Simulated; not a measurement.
# The hydrogen interstitial H_i (antibonding, by N) in GaN (P6_3mc) at charge +1, part 2 of 2

Aim: the structure, spin and electronic states of H_i (antibonding, by N) in GaN (P6_3mc) with charge +1. The model is a cell of 72 host atoms with 1 H put in.

Plane-wave PAW DFT, r2SCAN; relaxation and single points of a defect supercell at fixed charge in a uniform background.

So far: Starting point; Geometry, r2SCAN.

**3. Single point**

Level of this step: plane-wave PAW DFT, r2SCAN; single point of a charged defect supercell on the structure relaxed with r2SCAN; PAW set soft_1.

The relaxed structure is kept and the sampling changed to a 2×2×2 shifted mesh. This run also reports how far each state near the gap is spread.

The sampling is now a 2×2×2 shifted mesh.

Contents of qp1.point/input.yaml:

```yaml
crystal:
  checkpoint: "../qp1.relax.run"
  host: checkpoint
total_charge: 1
basis:
  ecutwfc: 500
  xc_grid: 2
hamiltonian:
  xc: r2scan
  pseudopotentials: { kind: paw, paw: { folder: soft_1 } }
kpoints:
  mp_grid: { grid: [2, 2, 2], shift: [0.5, 0.5, 0.5] }
scf:
  occupations: { method: fermi_dirac, width: 0.01 }
  max_iter: 100
output:
  forces: true
  eigenvalues: true
  charged_corrections:
    epsilon: [5.83, 5.83, 6.02]
    static_epsilon: [10.1, 10.1, 11.19]
    defect_position: [0.614274, 0.561881, 0.405413]
  eigenstates: { localisation: true }
  populations: true
  band_densities: [{ bands: [v1, v1] }, { bands: [c1, c1] }]
  write_density: true
  write_potential: true
  volumetric_format: npy
checkpoint:
  read: "../qp1.relax.run"
  write: "../qp1.point.run"
  compress: false
  write_wavefunctions: false
  write_every: 100000
```

The run is started by

```bash
> dft run input.yaml --threads 8 --pin off --max-ram 15073MiB --backend cpu --events-out ev --progress --plain --runs-dir out
```

Numbers of over 12 decimals in the logs are rounded to 6 here.

The log of the run:

```text
[...]
crystal.checkpoint: the structure is that of <dir>, a `relax` run, at its step 8: its result, under r2scan at a charge of 1 e; 73 atoms read, 0 with a starting moment; crystal.structure_sha256 for this input is
[...]
Crystal: 73 atoms, lattice volume = 747.338 Å³
Basis set: ecut = 500 eV, 18937 PW (Γ), exchange–correlation on 144×144×150 points (8 copies of the dense FFT grid, shifted against one another)
Bands: 397, of which v1, the nominal top of the filled ones, is band 324 counted from 1 (323 counted from 0)
Symmetry: 1 space group operations
[...]
k-points: 4 of 8 (time reversal used)
[...]
Stability of the state it starts from, as read at its close in the unpolarized treatment: not read negative (Ritz values of 1 − χ₀K, real part plus size of imaginary part, from 1.1 to 1.3, by its mixing steps under no symmetry)
[...]
SCF iter   7: F=-150372.102572 eV  HF=-150372.102572 eV  |F-HF|=1.88e-8  |Δ(HF+E_count)|=   6.51e-8  Δρ=2.08e-6  dr2=2.93e-8  dr2_τ=4.44e-9  ethr=1.54e-11  ⟨swp⟩=7.8  Hψ=8759  notcnv=0
SCF 1 converged in 7 iterations: F = -150372.102572 eV  dr2 = 2.93e-8
[...]
SCF converged after 7 iterations
Free energy (F): -150372.102572 eV
[...]
Internal energy: -150372.102572 eV  (E = F + TS)
E sigma→0 (E₀):  -150372.102572 eV
Fermi energy:    12.755832 eV
[...]
--- Forces (eV/Å), atoms counted from 1 ---
  atom   1  Ga    -0.00649889    -0.00145334     0.00224487
  atom   2  Ga     0.00525154    -0.01032351     0.00299145
  [... 30 atoms left out ...]
  atom  33  Ga    -0.00391101     0.00446768    -0.00612606
  atom  34  Ga     0.01020376     0.00495346    -0.00584554
  atom  35  N     -0.04406827     0.15976673    -0.08283042
  atom  36  N     -0.01135676     0.01097481    -0.00509207
  [... 6 atoms left out ...]
  atom  43  N      0.01461602    -0.02306444    -0.00583539
  [... 14 atoms left out ...]
  atom  58  Ga     0.01765327     0.02570991     0.00226579
  [... 1 atom left out ...]
  atom  60  N     -0.02309888    -0.00733478    -0.00652860
  [... 5 atoms left out ...]
  atom  66  Ga     0.01716595    -0.01291461     0.00286098
  atom  67  N      0.06652514    -0.01525269     0.03426216
  [... 5 atoms left out ...]
  atom  73  H     -0.04128001    -0.15203088     0.03490818
  max |Σ_I F_I| component: 6.09e-3 eV/Å
[...]
F Makov-Payne    = n/a  (the rows are of the electrons' constant alone; dft place-levels tells what screens the charge)
[...]
--- Band table (eV) ---
[...]
[... further k-points left out ...]
--- Löwdin populations: 73 sites ---
  site symbol       q [e]
     0     Ga     12.1109
     1     Ga     12.1114
  [... 30 atoms left out ...]
    32     Ga     12.1054
    33     Ga     12.1053
    34      N      5.8072
    35      N      5.8417
  [... 6 atoms left out ...]
    42      N      5.8429
  [... 14 atoms left out ...]
    57     Ga     12.1046
  [... 1 atom left out ...]
    59      N      5.8418
  [... 5 atoms left out ...]
    65     Ga     12.1243
    66      N      5.8432
  [... 5 atoms left out ...]
    72      H      0.6841
  spilling = 0.001735 (of n_electrons = 648.000000)
--- Band densities, each state counted as filled ---
  window                                       electrons  max residual (eV)  cut levels
  bands: [v1, v1]                               2.000000             1.3e-9           0
  bands: [c1, c1]                               2.000000             1.4e-4           0
```

Wall time 94 s (8 threads of Arm Neoverse V1, shared host); peak memory 6.8 GiB.

Under r2SCAN at a 2×2×2 shifted mesh the largest force component on this structure is 0.16 eV/Å, so it isn't at rest in these settings.

States next to the filling edge at the first k-point, on the run's own zero (eigenstates.tsv). The participation number counts the atoms that a state is spread over, of 73; bands count from 0.

```csv
spin,band,energy (eV),occupation,participation,largest share on,share
both,318,10.215,2.00,39.7,N71,0.05
both,319,10.261,2.00,42.7,N31,0.04
both,320,10.279,2.00,47.8,N47,0.04
both,321,10.326,2.00,44.6,N12,0.04
both,322,10.551,2.00,46.6,N55,0.03
both,323,10.630,2.00,45.2,N23,0.04
both,324,15.289,0.00,58.0,Ga26,0.05
both,325,15.827,0.00,27.4,Ga26,0.12
both,326,16.097,0.00,55.2,Ga33,0.05
both,327,16.131,0.00,63.1,Ga37,0.03
both,328,16.175,0.00,61.4,N48,0.03
```

Under r2SCAN at the first k-point of a 2×2×2 shifted mesh, the highest filled state is spread over 45 of 73 atoms, and the lowest empty one, 4.66 eV above it, is spread over 58 of 73 atoms.

Löwdin populations of the atoms near the centre, and their excess over far atoms of the same element, which can also hold differences between inequivalent host sites (the log counts sites from 0):

```csv
atom,distance from the centre (Å),electrons,excess
H73,0.17,0.684,-
N35,0.86,5.807,-0.032
Ga34,1.96,12.105,-0.007
Ga58,1.97,12.105,-0.008
Ga33,1.98,12.105,-0.007
N67,2.33,5.843,0.004
N43,2.34,5.843,0.004
N36,2.68,5.842,0.003
```

Smooth density of the highest filled band in the ac plane at fractional y = 0.562, through the centre, with atoms of Ga and N and H within 0.45 Å of it.

Ten steps, logarithmic in the rise over the least value, from '0' (0.00 × 1e-2 Å⁻³) to '9' (3.03 × 1e-2 Å⁻³), each cell a mean:
```
53674466644763456535753566
53111466652112456531113566
42001345431001344421002455
10000122210000112100000122
11001100011001100010011000
34335421234344311244354311
57888641368788521468797422
58999741369899621479898522
46656531245466421356455311
22112210012012200122012100
01221001002321000001331010
12674122214651000003662222
32563244423431122211442344
31011244421001233310002344
21000133310000122210001233
00000011100000000000000011
11001110011011100010011100
34435421234345311244344312
57889642368788521468787422
58999741369999631479998522
46656531246566421356565311
12102110012112100122012100
11332111111222111112221111
34896344435885333336974344
```
Columns run along a (9.3 Å), rows up along c (10.1 Å). Atoms in or near the plane, at fractional coordinates: Ga at (0.11, 0.50), N at (0.11, 0.19), Ga at (0.11, 0.00), N at (0.11, 0.69), Ga at (0.43, 0.51), N at (0.44, 0.19), Ga at (0.44, 0.00), N at (0.44, 0.69), Ga at (0.79, 0.51), N at (0.78, 0.19), Ga at (0.78, 0.00), N at (0.78, 0.69), H at (0.63, 0.40).

Smooth density of the lowest empty band in the ac plane at fractional y = 0.562, through the centre, with atoms of Ga and N and H within 0.45 Å of it.

Ten even steps from '0' (-0.81 × 1e-2 Å⁻³) to '9' (3.45 × 1e-2 Å⁻³), each cell a mean:
```
22112222222112222222122222
12222212122222212122222122
22222221122222222222222211
22222222222222222222222222
22222222222222222222222222
22222222222222222222222222
22454222223553222224542222
23675222225994222226973222
22343222222542222223532222
22222222222222222222222222
22222222222222222222222222
22102222221012222222002222
22112222222122222222222222
22222222122222233222222122
22222222122222245322222212
22222222222222345432222222
22222222222222344322222222
22222222222332233322322222
22564222223794222226952222
23675222223695222237852222
22332222222332222223332222
22222222222222222222222222
22222222222222222222222222
22102222222012222221012222
```
Columns run along a (9.3 Å), rows up along c (10.1 Å). Atoms in or near the plane, at fractional coordinates: Ga at (0.11, 0.50), N at (0.11, 0.19), Ga at (0.11, 0.00), N at (0.11, 0.69), Ga at (0.43, 0.51), N at (0.44, 0.19), Ga at (0.44, 0.00), N at (0.44, 0.69), Ga at (0.79, 0.51), N at (0.78, 0.19), Ga at (0.78, 0.00), N at (0.78, 0.69), H at (0.63, 0.40).

Electrostatic potential energy in the ac plane at fractional y = 0.562, through the centre, with atoms of Ga and N and H within 0.45 Å of it. With pseudopotentials it is smooth inside the atoms' cores, unlike the true potential.

Ten even steps from '0' (-31 eV) to '9' (43 eV), each cell a mean:
```
45897455546996455547985555
54454555554554555544544555
55555555555555555555555555
55555555555555555555555555
55555555555555554555555555
55445544455445544454445544
53102554552003544541014544
53001555551002555541003555
55213555554224555553235555
55444555554445555554444555
54675455546864555545775455
46998455559995455547996455
45897455547974455545885455
54554555554444532454444555
55555555555555531455555555
55555555555555554555555555
55555555555555555555655555
55445544455445544555455544
53102554452003544541014544
53001555551002555540003555
54223555554224555553135555
55444555554445555554445555
54675455545764555545764555
46998455547996455558995455
```
Columns run along a (9.3 Å; values clipped at the 3rd and 97th percentile), rows up along c (10.1 Å). Atoms in or near the plane, at fractional coordinates: Ga at (0.11, 0.50), N at (0.11, 0.19), Ga at (0.11, 0.00), N at (0.11, 0.69), Ga at (0.43, 0.51), N at (0.44, 0.19), Ga at (0.44, 0.00), N at (0.44, 0.69), Ga at (0.79, 0.51), N at (0.78, 0.19), Ga at (0.78, 0.00), N at (0.78, 0.69), H at (0.63, 0.40).

From the caveats of place-levels on the r2SCAN run of this state at a 2×2×2 shifted mesh, each cut to its opening words:

- charge +1: it parts from the run at its places by a charge that spreads by about 3.3 Å along one vector (1.4 Å or more is wide), by its potential at epsilon [5.83, 5.83, [...]
- charge +1: its displacements don't fall off away from the defect: farther atoms stand 0.011 Å off the host's places

**4. What came out**

```
charge                                                                 : +1
total moment                                                           : none, the run has no spin polarisation
energy gained in the first finished relaxation of this state as set up : 4.00 eV, from the start as set up
largest displacement from the places given at the start                : 0.17 Å
neighbours of H73                                                      : N 1.03, Ga 1.98, Ga 2.01, Ga 2.04, N 2.20, N 2.24 Å
highest filled state at the first k-point                              : spread over 45 of 73 atoms
lowest empty state at the first k-point                                : 4.66 eV above it, spread over 58 of 73 atoms
```

**Reading.** At charge +1 the cell relaxes by 4.00 eV from its start (a figure that depends in part on that start) in its first finished relaxation; after the last one (r2SCAN) atoms stand up to 0.17 Å from the places given at the start; at the first k-point the highest filled state is spread over 45 of 73 atoms and the lowest empty one lies 4.66 eV above it. place-levels (r2SCAN) holds charge +1 at 0 μB, and puts (+1/0) at 2.63 eV (no change of the lowest state) above the valence top, with a gap of 2.99 eV. The energy fell by 3.998 eV from the randomly displaced start; against the sites as typed, H73 ends farthest off, by 0.17 Å, once the mean shift is taken out. Against a neutral run at the same places, place-levels reads the difference in charge as wide (3.30 Å where it is widest against the cell, wide from 1.39 Å); the carrier so read can be that of either run. Limits: r2SCAN makes the gap too small and tends to spread out bound carriers; force components of up to 0.16 eV/Å remain in a run at the final settings.

[Logs are printed without paths, hosts, clocks, repeated set-up lines and the standing remarks that a program may print on its own settings, such as how far it seeks lower states.]

[Hosts, paths, dates, database ids (printed as entryN), source tags and the programs' standing remarks are cut or masked in the printed files.]

[A defect's name tells the site on which it was built; relaxed atoms can leave that site.]

[For some hosts the program warned that the k-mesh of the response run may be too coarse for force constants and the static dielectric constant; such warnings are not shown here.]
